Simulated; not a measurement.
# GdRh2: which magnetic order is lowest

Aim: find out whether GdRh2 carries moments, and which collinear order costs least.

Calculated with an electronic-structure code; LDA; plane-wave spin-polarised DFT, collinear, default PAW files, self-consistent single point.

## (1) The starting structure

Symmetry: Fd-3m, No. 227, cubic system. Conventional cell: a = 7.531 Å, b = 7.531 Å, c = 7.531 Å, α = 90.00°, β = 90.00°, γ = 90.00°. Nearest to Gd lie 12 Rh at 3.12 Å and 4 Gd at 3.26 Å. Rh has 6 Rh at 2.66 Å and 6 Gd at 3.12 Å nearest. Farther neighbours are not listed.

## (2) Start 1: ferro ++

The density is converged from the given moments; the state reached depends on that start.

All moments start parallel, the simplest order.

input.yaml reads:

```yaml
crystal:
  lattice:
    - [0.0, 3.7656692826, 3.7656692826]
    - [3.7656692826, 0.0, 3.7656692826]
    - [3.7656692826, 3.7656692826, 0.0]
  atoms:
    - { symbol: Gd, position: [0.75, 0.75, 0.75], spin: 7.0 }
    - { symbol: Gd, position: [0.5, 0.5, 0.5], spin: 7.0 }
    - { symbol: Rh, position: [0.125, 0.125, 0.625] }
    - { symbol: Rh, position: [0.125, 0.625, 0.125] }
    - { symbol: Rh, position: [0.125, 0.125, 0.125] }
    - { symbol: Rh, position: [0.625, 0.125, 0.125] }
magnetization:
  spin_polarized: true
kpoints:
  mp_grid: { grid: [8, 8, 8] }
hamiltonian:
  xc: lda
scf:
  occupations: { method: fermi_dirac, width: 0.1 }
  lower_state_search: "off"
checkpoint:
  write: ground.run
  compress: false
  write_wavefunctions: false
  write_every: 100000
output:
  write_density: true
  write_potential: true
  elf: true
  volumetric_format: npy
```

The run is started by

```console
$ dft run input.yaml --threads 4 --pin off --max-ram 8192MiB --backend cpu --events-out ev --progress --plain --runs-dir out
```

Numbers of over 12 decimals in the logs are rounded to 6 here.

Log:

```text
Engine: dft, x86_64-unknown-linux-gnu
Pseudopotentials: kind: paw
Pseudopotential: Gd, paw, valence charge 18, recommended cutoff 420 eV (normal), Gd.paw
Pseudopotential: Rh, paw, valence charge 17, recommended cutoff 420 eV (normal), Rh.paw
Functional definition: SPW92
  exchange = slater_x
  correlation = pw_c
Crystal: 6 atoms, lattice volume = 106.796 Å³
Basis set: ecut = 420 eV, 2085 PW (Γ)
Bands: 71, of which v1, the nominal top of the filled ones, is band 52 counted from 1 (51 counted from 0)
Symmetry: 48 space group operations
Space group: Fd-3m (ITA 227), of the structure as read, at distance tolerance 4.7e-5 Å
Magnetic group: BNS 227.128 (UNI 1630), of the structure as read, at distance tolerance 4.7e-5 Å
k-points: 29 of 512
Non-local potential: Gd, projectors of the file, l = 0: 3, l = 1: 2, l = 2: 2, l = 3: 3
Non-local potential: Rh, projectors of the file, l = 0: 3, l = 1: 2, l = 2: 2, l = 3: 1
PAW form: soft (Blöchl's): semilocal exchange-correlation on the pseudo side does not see the compensation charge
PAW frozen core: Gd, regenerated for the run's functional, and the local potential with it (the file was generated under x = pbe(κ = 0.804, μ = 0.219515), c = pbe(β = 0.066725))
PAW frozen core: Rh, regenerated for the run's functional, and the local potential with it (the file was generated under x = pbe(κ = 0.804, μ = 0.219515), c = pbe(β = 0.066725))
PAW one-centre angular grid: Gd, 590 points (default); XC on 64 Gauss nodes
PAW one-centre angular grid: Rh, 590 points (default); XC on 64 Gauss nodes
Initial density: superposition of atomic densities (chi_scale 0.1, normalization cell, long waves kept (reshape's long-wave potential 0.00 eV rms))
Starting moments: Σ|m| = 14 μB on 2 of 6 sites
Initial wavefunctions: pseudopotential atomic-orbital guess
Functional: x = slater, c = lda
SCF iter   1: F=—  HF=-43405.178643 eV  |F-HF|=—  |Δ(HF+E_count)|=         —  Δρ=6.23e-1 (↑2.86e-1 ↓6.23e-1)  dr2=1.31e3  dr2_m=4.34e1  M=2.816 μB ∫|m|=2.945 μB  β_m=0.03  ethr=3.10e-3  ⟨swp⟩=5.7  Hψ=12927  notcnv=0  defer=4
Mixer restart at iter 1: flushing history
preconditioner: auto → Kerker (q_TF=auto, 2.716 Å⁻¹)  [metal: Δε(μ)=0.008 eV  Ē_g=8.467 eV  σ=0.100 eV  W_gap=0.02  n_scr=26 (ndim 8)  ℏωp=29.6 eV  f_vac=0.000  D(μ)=9.90/eV (n_scr^D=136)]
spin=Collinear: Kerker preconditioning applied to the charge; magnetization (m = ρ↑ − ρ↓) channel mixes plain (no charge-response kernel on spin).
SCF iter   2: F=—  HF=-43384.029246 eV  |F-HF|=—  |Δ(HF+E_count)|=    2.11e1  Δρ=2.37e-1 (↑2.37e-1 ↓2.22e-1)  dr2=3.92e2  dr2_m=4.95e0  M=8.756 μB ∫|m|=9.540 μB  β_m=0.06  ethr=3.10e-3  ⟨swp⟩=3.0  Hψ=7943  notcnv=0  defer=147
Mixer restart at iter 2: flushing history
SCF iter   3: F=—  HF=-43376.871948 eV  |F-HF|=—  |Δ(HF+E_count)|=    7.16e0  Δρ=2.46e-1 (↑1.73e-1 ↓2.46e-1)  dr2=5.24e1  dr2_m=3.55e1  M=14.518 μB ∫|m|=15.278 μB  β_m=0.17  ethr=3.10e-3  ⟨swp⟩=3.5  Hψ=8150  notcnv=0  defer=105
Mixer restart at iter 3: flushing history
SCF iter   4: F=—  HF=-43374.357758 eV  |F-HF|=—  |Δ(HF+E_count)|=    2.51e0  Δρ=2.10e-1 (↑1.48e-1 ↓2.10e-1)  dr2=4.08e1  dr2_m=2.55e1  M=14.402 μB ∫|m|=15.168 μB  β_m=0.29  ethr=3.10e-3  ⟨swp⟩=2.9  Hψ=5782  notcnv=0  defer=47
Mixer restart at iter 4: flushing history
SCF iter   5: F=—  HF=-43370.979093 eV  |F-HF|=—  |Δ(HF+E_count)|=    3.38e0  Δρ=1.58e-1 (↑1.10e-1 ↓1.58e-1)  dr2=2.59e1  dr2_m=1.39e1  M=14.239 μB ∫|m|=14.982 μB  β_m=0.52  ethr=3.10e-3  ⟨swp⟩=2.4  Hψ=5822  notcnv=0  defer=48
Mixer restart at iter 5: flushing history
[...]
spin-set hold released at iteration 7 (site moments contracting): the magnetisation degrees of freedom join the quasi-Newton model from the next iteration; the mixer history was flushed
[...]
SCF iter   9: F=—  HF=-43372.731955 eV  |F-HF|=—  |Δ(HF+E_count)|=    3.08e0  Δρ=1.15e-2 (↑8.65e-3 ↓1.15e-2)  dr2=5.45e-1  dr2_m=3.50e-3  M=14.007 μB ∫|m|=14.503 μB  β_m=0.51  ethr=2.01e-4  ⟨swp⟩=3.0  Hψ=8398  notcnv=0  defer=64
SCF iter  10: F=—  HF=-43372.583465 eV  |F-HF|=—  |Δ(HF+E_count)|=   1.48e-1  Δρ=3.89e-3 (↑1.96e-3 ↓3.89e-3)  dr2=4.26e-2  dr2_m=1.27e-3  M=13.983 μB ∫|m|=14.427 μB  β_m=0.72  ethr=2.01e-4  ⟨swp⟩=2.5  Hψ=7936  notcnv=0  defer=73
SCF iter  11: F=—  HF=-43372.570359 eV  |F-HF|=—  |Δ(HF+E_count)|=   1.31e-2  Δρ=8.82e-4 (↑8.82e-4 ↓8.38e-4)  dr2=2.98e-3  dr2_m=2.22e-4  M=13.969 μB ∫|m|=14.384 μB  β_m=0.77  ethr=4.09e-5  ⟨swp⟩=2.4  Hψ=6014  notcnv=0  defer=73
SCF iter  12: F=—  HF=-43372.570609 eV  |F-HF|=—  |Δ(HF+E_count)|=   2.50e-4  Δρ=7.71e-4 (↑3.36e-4 ↓7.71e-4)  dr2=6.94e-4  dr2_m=1.74e-4  M=13.966 μB ∫|m|=14.366 μB  β_m=0.89  ethr=2.87e-6  ⟨swp⟩=2.0  Hψ=6429  notcnv=0  defer=73
SCF iter  13: F=—  HF=-43372.570948 eV  |F-HF|=—  |Δ(HF+E_count)|=   3.38e-4  Δρ=3.88e-4 (↑3.64e-4 ↓3.88e-4)  dr2=3.70e-4  dr2_m=2.00e-5  M=13.965 μB ∫|m|=14.354 μB  β_m=0.91  ethr=6.68e-7  ⟨swp⟩=2.0  Hψ=6258  notcnv=0  defer=73
SCF iter  14: F=—  HF=-43372.570891 eV  |F-HF|=—  |Δ(HF+E_count)|=   5.62e-5  Δρ=4.91e-5 (↑3.95e-5 ↓4.91e-5)  dr2=3.97e-6  dr2_m=9.49e-7  M=13.967 μB ∫|m|=14.351 μB  β_m=0.95  ethr=3.55e-7  ⟨swp⟩=2.0  Hψ=5633  notcnv=0  defer=73
SCF iter  15: F=—  HF=-43372.570898 eV  |F-HF|=—  |Δ(HF+E_count)|=   6.33e-6  Δρ=3.60e-5 (↑9.68e-6 ↓3.60e-5)  dr2=1.97e-6  dr2_m=2.58e-7  M=13.968 μB ∫|m|=14.351 μB  β_m=0.98  ethr=3.82e-9  ⟨swp⟩=2.1  Hψ=7004  notcnv=0  defer=73
iter 16 met the thresholds in force, and the SCF goes on: an eigenvalue changes by 0.96 meV, over its tolerance of 0.50 meV (output.eigenvalues, Limitations)
SCF iter  16: F=-43372.570897 eV  HF=-43372.570898 eV  |F-HF|=4.26e-8  |Δ(HF+E_count)|=   1.24e-7  Δρ=8.30e-6 (↑2.13e-6 ↓8.30e-6)  dr2=6.55e-8  dr2_m=1.98e-8  M=13.968 μB ∫|m|=14.351 μB  β_m=0.95  ethr=9.62e-11  ⟨swp⟩=8.3  Hψ=14954  notcnv=0
SCF iter  17: F=-43372.570897 eV  HF=-43372.570897 eV  |F-HF|=3.23e-9  |Δ(HF+E_count)|=   6.59e-9  Δρ=1.80e-6 (↑8.51e-7 ↓1.80e-6)  dr2=4.99e-9  dr2_m=7.18e-10  M=13.968 μB ∫|m|=14.351 μB  ethr=6.30e-11  ⟨swp⟩=1.3  Hψ=9069  notcnv=0
SCF 1 converged in 17 iterations: F = -43372.570897 eV  dr2 = 4.99e-9
  greatest PAW one-centre occupation: 1.000 electrons in one spin orbital (limit 2), on the Rh atom at site 5 (counted from 0), in its partial waves of l = 0
SCF converged after 17 iterations
an eigenvalue changed by more than its tolerance at an iteration that met the thresholds in force, so the SCF went on 1 time: the last check found none over its tolerance
Magnetization: 13.9678 μB (58.9839 up, 45.0161 down)
Absolute magnetization: 14.3510 μB (∫|ρ↑−ρ↓|, with the PAW one-centre terms)
Spin contamination: 0.2339 ħ² per cell (⟨S²⟩ above its minimum at these occupations)
Per-site moments (μB) at R_I (Å): [(6.959837, 1.287960), (6.959837, 1.287960), (-0.046790, 1.098376), (-0.046790, 1.098376), (-0.046790, 1.098376), (-0.046790, 1.098376)]
Free energy (F): -43372.570897 eV
Harris-Foulkes:  -43372.570897 eV  (|F-HF|=3.23e-9)
Internal energy: -43372.440494 eV  (E = F + TS)
E sigma→0 (E₀):  -43372.505696 eV
Entropy (-TS):   -0.130404 eV (-21.734 meV/atom)
Fermi energy:    18.703344 eV
--- Per-component energies (eV) ---
  E_band       = -366.276359
  E_kinetic    = 3104.912554
  E_local      = -10602.211045  (includes V_loc(G=0)·N_el)
  E_nonlocal   = 2040.159799
  E_hartree    = 4015.728719
  E_xc         = -1346.892364
  E_vxc        = -1619.952104  (∫ρ·V_xc dr)
  E_paw        = -26351.202937  (= ΣΔE_a)
  E_vpaw       = -1320.638251  (= ΣTr[D̂ρ^β])
  E_aug_tail   = 0.002987  (compensation charges beyond the density's cutoff)
  E_ewald      = -14237.986201
  E_core_change = 5.047995  (= ΣΔE_core)
  E_smearing   = -0.130404  (= −TS)
  E_closure    = 0.000000  (closes the sum)
  Σ components = -43372.570897   (vs F -43372.570897, Δ=0.00e0)
--- Band table (eV; the first three rows and the last of 58) ---
  k-point 0 ↑: bands = [... 48 lower, 17.8354, 17.8354, 17.8354, 18.0082, 18.0082, 18.0093, 18.0093, 18.0295, ... 15 higher]
  k-point 1 ↑: bands = [... 48 lower, 17.5140, 17.5140, 17.6620, 17.7961, 17.7961, 17.9944, 17.9944, 18.0216, ... 15 higher]
  k-point 2 ↑: bands = [... 48 lower, 17.1434, 17.1815, 17.1815, 17.3512, 17.3512, 18.0029, 18.0066, 18.0066, ... 15 higher]
  k-point 28 ↓: bands = [... 48 lower, 19.5445, 19.5445, 19.5451, 19.5451, 19.6643, 19.6643, 19.7564, 19.7564, ... 15 higher]
```

Elapsed: 8.8 s, on 4 threads of Intel Xeon Platinum 8488C (Sapphire Rapids), shared host; peak memory 0.75 GiB.

Site moment by atom:

| atom | site moment (μB) |
| --- | --- |
| Gd1 | 6.96 |
| Gd2 | 6.96 |
| Rh3 | -0.05 |
| Rh4 | -0.05 |
| Rh5 | -0.05 |
| Rh6 | -0.05 |

The run ends ferromagnetic, with moments up to 6.96 μB.

Spin density in the ac plane of a cell with a along [110], b along [-110] and c along [001] of the cube at fractional y = 0.000, with atoms of Gd and Rh within 0.2 Å of it.

Values in units of 1e0 e/Å³, 11 rows by 16 columns, each cell a mean:
```
4.5 0.2 0.0 0.0 0.0 0.0 0.1 2.9 4.5 0.2 0.0 0.0 0.0 0.0 0.1 2.9
0.1 0.0 0.0 0.0 0.0 0.0 0.0 0.1 0.1 0.0 0.0 0.0 0.0 0.0 0.0 0.1
0.0 0.0 0.0 0.0 0.0 0.0 0.0 0.0 0.0 0.0 0.0 0.0 0.0 0.0 0.0 0.0
0.0 0.0 0.0 0.0 0.0 0.0 0.0 0.0 0.0 0.0 0.0 0.0 0.0 0.0 0.0 0.0
0.0 0.0 0.0 0.0 0.0 0.0 0.0 0.0 0.0 0.0 0.0 0.0 0.0 0.0 0.0 0.0
0.0 0.0 0.0 0.0 0.0 0.0 0.0 0.0 0.0 0.0 0.0 0.0 0.0 0.0 0.0 0.0
0.0 0.0 0.0 0.1 0.1 0.0 0.0 0.0 0.0 0.0 0.0 0.1 0.1 0.0 0.0 0.0
0.0 0.0 0.1 2.9 4.4 0.2 0.0 0.0 0.0 0.0 0.1 2.9 4.4 0.2 0.0 0.0
0.0 0.0 0.1 4.5 6.8 0.3 0.0 0.0 0.0 0.0 0.1 4.5 6.8 0.3 0.0 0.0
0.3 0.0 0.0 0.2 0.3 0.0 0.0 0.2 0.3 0.0 0.0 0.2 0.3 0.0 0.0 0.2
6.8 0.3 0.0 0.0 0.0 0.0 0.1 4.5 6.8 0.3 0.0 0.0 0.0 0.0 0.1 4.5
```
Columns run along a (10.7 Å), rows up along c (7.5 Å), edges of the conventional cell, whose origin can differ from the input's. Atoms in or near the plane, at fractional coordinates: Gd at (0.25, 0.25), Gd at (0.75, 0.25), Gd at (0.00, 0.00), Gd at (0.50, 0.00), Rh at (0.38, 0.62), Rh at (0.88, 0.62), Rh at (0.12, 0.62), Rh at (0.62, 0.62).

Valence density in the ac plane of a cell with a along [110], b along [-110] and c along [001] of the cube at fractional y = 0.000, with atoms of Gd and Rh within 0.2 Å of it. It is the smooth field of the valence electrons, not physical close to the nuclei.

Values in units of 1e0 e/Å³, 11 rows by 16 columns, each cell a mean:
```
6.5 1.0 0.2 0.3 0.3 0.2 0.5 4.9 6.5 1.0 0.2 0.3 0.3 0.2 0.5 4.9
0.6 0.2 0.2 0.3 0.3 0.2 0.2 0.5 0.6 0.2 0.2 0.3 0.3 0.2 0.2 0.5
0.2 0.7 0.8 0.4 0.3 0.7 0.8 0.3 0.2 0.7 0.8 0.4 0.3 0.7 0.8 0.3
0.6 5.8 7.8 1.1 0.6 5.9 7.8 1.1 0.6 5.8 7.8 1.1 0.6 5.9 7.8 1.1
0.6 6.0 7.9 1.1 0.6 5.9 7.9 1.1 0.6 6.0 7.9 1.1 0.6 5.9 7.9 1.1
0.3 0.7 0.8 0.3 0.2 0.7 0.8 0.4 0.3 0.7 0.8 0.3 0.2 0.7 0.8 0.4
0.3 0.2 0.2 0.5 0.6 0.2 0.2 0.3 0.3 0.2 0.2 0.5 0.6 0.2 0.2 0.3
0.3 0.2 0.5 4.8 6.4 1.0 0.2 0.3 0.3 0.2 0.5 4.8 6.4 1.0 0.2 0.3
0.2 0.1 0.6 6.5 8.5 1.2 0.1 0.2 0.2 0.1 0.6 6.5 8.5 1.2 0.1 0.2
1.2 0.3 0.2 1.0 1.2 0.3 0.2 0.9 1.2 0.3 0.2 1.0 1.2 0.3 0.2 0.9
8.5 1.2 0.1 0.2 0.2 0.1 0.6 6.5 8.5 1.2 0.1 0.2 0.2 0.1 0.6 6.5
```
Columns run along a (10.7 Å), rows up along c (7.5 Å), edges of the conventional cell, whose origin can differ from the input's. Atoms in or near the plane, at fractional coordinates: Gd at (0.25, 0.25), Gd at (0.75, 0.25), Gd at (0.00, 0.00), Gd at (0.50, 0.00), Rh at (0.38, 0.62), Rh at (0.88, 0.62), Rh at (0.12, 0.62), Rh at (0.62, 0.62).

ELF in the ac plane of a cell with a along [110], b along [-110] and c along [001] of the cube at fractional y = 0.000, with atoms of Gd and Rh within 0.2 Å of it. It is the smooth field of the valence electrons, not physical close to the nuclei.

Ten even steps from '0' (0.06) to '9' (0.81), each cell a mean:
```
697213333321598697213333321598
984113222321279984113222321279
531123222222125531123222222125
111223222232211111223222232211
222222222222222222222222222222
324553222245532324553222245532
236886322488742236886322488742
247997322699952247997322699952
237997322589852237997322589852
224664222367532224664222367532
222233222233222222233222233222
222222111122222222222111122222
223211243112322223211243112322
223213798521222223213798521222
333127989841233333127989841233
332138936951233332138936951233
111027989950111111027989950111
210004899620012210004899620012
863001343100158863001343100158
997201111100499997201111100499
498312222211697498312222211697
```
Columns run along a (10.7 Å), rows up along c (7.5 Å), edges of the conventional cell, whose origin can differ from the input's. Atoms in or near the plane, at fractional coordinates: Gd at (0.25, 0.25), Gd at (0.75, 0.25), Gd at (0.00, 0.00), Gd at (0.50, 0.00), Rh at (0.38, 0.62), Rh at (0.88, 0.62), Rh at (0.12, 0.62), Rh at (0.62, 0.62).

## (3) Run 2 (antiferro +−)

Opposed moments come next; the k mesh has the same density, so that energies compare.

input.yaml, the sections that differ from step 2:

```yaml
crystal:
  lattice:
    - [0.0, 3.7656692826, 3.7656692826]
    - [3.7656692826, 0.0, 3.7656692826]
    - [3.7656692826, 3.7656692826, 0.0]
  atoms:
    - { symbol: Gd, position: [0.75, 0.75, 0.75], spin: 7.0 }
    - { symbol: Gd, position: [0.5, 0.5, 0.5], spin: -7.0 }
    - { symbol: Rh, position: [0.125, 0.125, 0.625] }
    - { symbol: Rh, position: [0.125, 0.625, 0.125] }
    - { symbol: Rh, position: [0.125, 0.125, 0.125] }
    - { symbol: Rh, position: [0.625, 0.125, 0.125] }
# magnetization, kpoints, hamiltonian, scf, checkpoint: as in step 2
# output: removed
```

Log:

```text
[...]
Crystal: 6 atoms, lattice volume = 106.796 Å³
Basis set: ecut = 420 eV, 2085 PW (Γ)
Bands: 71, of which v1, the nominal top of the filled ones, is band 52 counted from 1 (51 counted from 0)
Symmetry: 24 space group operations
[...]
k-points: 29 of 512 (time reversal used)
[...]
Starting moments: Σ|m| = 14 μB on 2 of 6 sites
Starting magnetic order: antiferromagnet; an inversion exchanges its spin sublattices: spin-degenerate at every k-point
[...]
SCF iter   1: F=—  HF=-43405.466803 eV  |F-HF|=—  |Δ(HF+E_count)|=         —  Δρ=4.84e-1 (↑4.84e-1 ↓4.84e-1)  dr2=1.31e3  dr2_m=4.30e1  M=0.000 μB ∫|m|=2.091 μB  β_m=0.03  ethr=3.10e-3  ⟨swp⟩=5.1  Hψ=12977  notcnv=0  defer=98
[...]
SCF iter  17: F=-43372.556376 eV  HF=-43372.556376 eV  |F-HF|=5.62e-9  |Δ(HF+E_count)|=   7.00e-8  Δρ=2.63e-6 (↑2.31e-6 ↓2.63e-6)  dr2=1.82e-8  dr2_m=9.56e-10  M=0.000 μB ∫|m|=14.030 μB  ethr=9.62e-11  ⟨swp⟩=3.2  Hψ=10153  notcnv=0
SCF 1 converged in 17 iterations: F = -43372.556376 eV  dr2 = 1.82e-8
[...]
SCF converged after 17 iterations
Magnetization: 0.0000 μB (52.0000 up, 52.0000 down)
Absolute magnetization: 14.0301 μB (∫|ρ↑−ρ↓|, with the PAW one-centre terms)
[...]
Per-site moments (μB) at R_I (Å): [(6.929500, 1.287960), (-6.929492, 1.287960), (-8.974668240837197e-7, 1.098376), (-8.974668243151734e-7, 1.098376), (-8.974668245609704e-7, 1.098376), (-8.974668247916168e-7, 1.098376)]
Free energy (F): -43372.556376 eV
[...]
Internal energy: -43372.426095 eV  (E = F + TS)
E sigma→0 (E₀):  -43372.491236 eV
Entropy (-TS):   -0.130281 eV (-21.714 meV/atom)
Fermi energy:    18.703058 eV
[...]
```

It took 10 s on 4 threads; peak memory 0.71 GiB.

Site moment by atom:

| atom | site moment (μB) |
| --- | --- |
| Gd1 | 6.93 |
| Gd2 | -6.93 |
| Rh3 | 0.00 |
| Rh4 | 0.00 |
| Rh5 | 0.00 |
| Rh6 | 0.00 |

The run ends antiferromagnetic, with moments up to 6.93 μB, 2.42 meV an atom above the first run in free energy.

## (4) Run 3 (antiferro q=(0,1/2,1/2) +−+−)

Wavevectors q are in fractions of the reciprocal vectors of the first cell as typed.

The cell is doubled to 12 atoms to hold this order.

input.yaml, the sections that differ from step 3:

```yaml
crystal:
  lattice:
    - [0.0, 3.7656692826, 3.7656692826]
    - [7.5313385652, 0.0, 7.5313385652]
    - [7.5313385652, 3.7656692826, 3.7656692826]
  atoms:
    - { symbol: Gd, position: [0.75, 0.0, 0.75], spin: 7.0 }
    - { symbol: Gd, position: [0.75, 0.5, 0.75], spin: -7.0 }
    - { symbol: Gd, position: [0.5, 0.0, 0.5], spin: 7.0 }
    - { symbol: Gd, position: [0.5, 0.5, 0.5], spin: -7.0 }
    - { symbol: Rh, position: [0.125, 0.75, 0.625] }
    - { symbol: Rh, position: [0.125, 0.25, 0.625] }
    - { symbol: Rh, position: [0.125, 0.25, 0.125] }
    - { symbol: Rh, position: [0.125, 0.75, 0.125] }
    - { symbol: Rh, position: [0.125, 0.0, 0.125] }
    - { symbol: Rh, position: [0.125, 0.5, 0.125] }
    - { symbol: Rh, position: [0.625, 0.0, 0.125] }
    - { symbol: Rh, position: [0.625, 0.5, 0.125] }
kpoints:
  mp_grid: { grid: [8, 4, 8] }
# magnetization, hamiltonian, scf, checkpoint: as in step 3
```

Log:

```text
[...]
Free energy (F): -86745.120539 eV
[...]
Internal energy: -86744.860795 eV  (E = F + TS)
E sigma→0 (E₀):  -86744.990667 eV
Entropy (-TS):   -0.259744 eV (-21.645 meV/atom)
Fermi energy:    18.705850 eV
[...]
[key lines of the parts left out:]
SCF converged after 17 iterations
Magnetization: 0.0000 μB (104.0000 up, 104.0000 down)
```

Elapsed: 30 s, on 4 threads; peak memory 2.4 GiB; 2 min of CPU time.

Site moment by atom:

| atom | site moment (μB) |
| --- | --- |
| Gd1 | 6.93 |
| Gd2 | -6.93 |
| Gd3 | 6.93 |
| Gd4 | -6.93 |
| Rh5 | 0.00 |
| Rh6 | 0.00 |
| Rh7 | 0.00 |
| Rh8 | 0.00 |
| Rh9 | 0.01 |
| Rh10 | -0.01 |
| Rh11 | 0.01 |
| Rh12 | -0.01 |

The run ends antiferromagnetic, with moments up to 6.93 μB, 1.77 meV an atom above the first run in free energy.

(Part 1 of 2 ends here.)

[Logs and program files are shortened in this print: banners, set-up blocks, solver, clock and traceback lines can be left out without a mark of their own.]

[Logs are printed without paths, hosts, clocks, repeated set-up lines and the standing remarks that a program may print on its own settings, such as how far it seeks lower states.]

[Hosts, paths, dates, database ids (printed as entryN), source tags and the programs' standing remarks are cut or masked in the printed files.]

[Where a cell is said to come from a database of computed structures, the database is the Materials Project.]
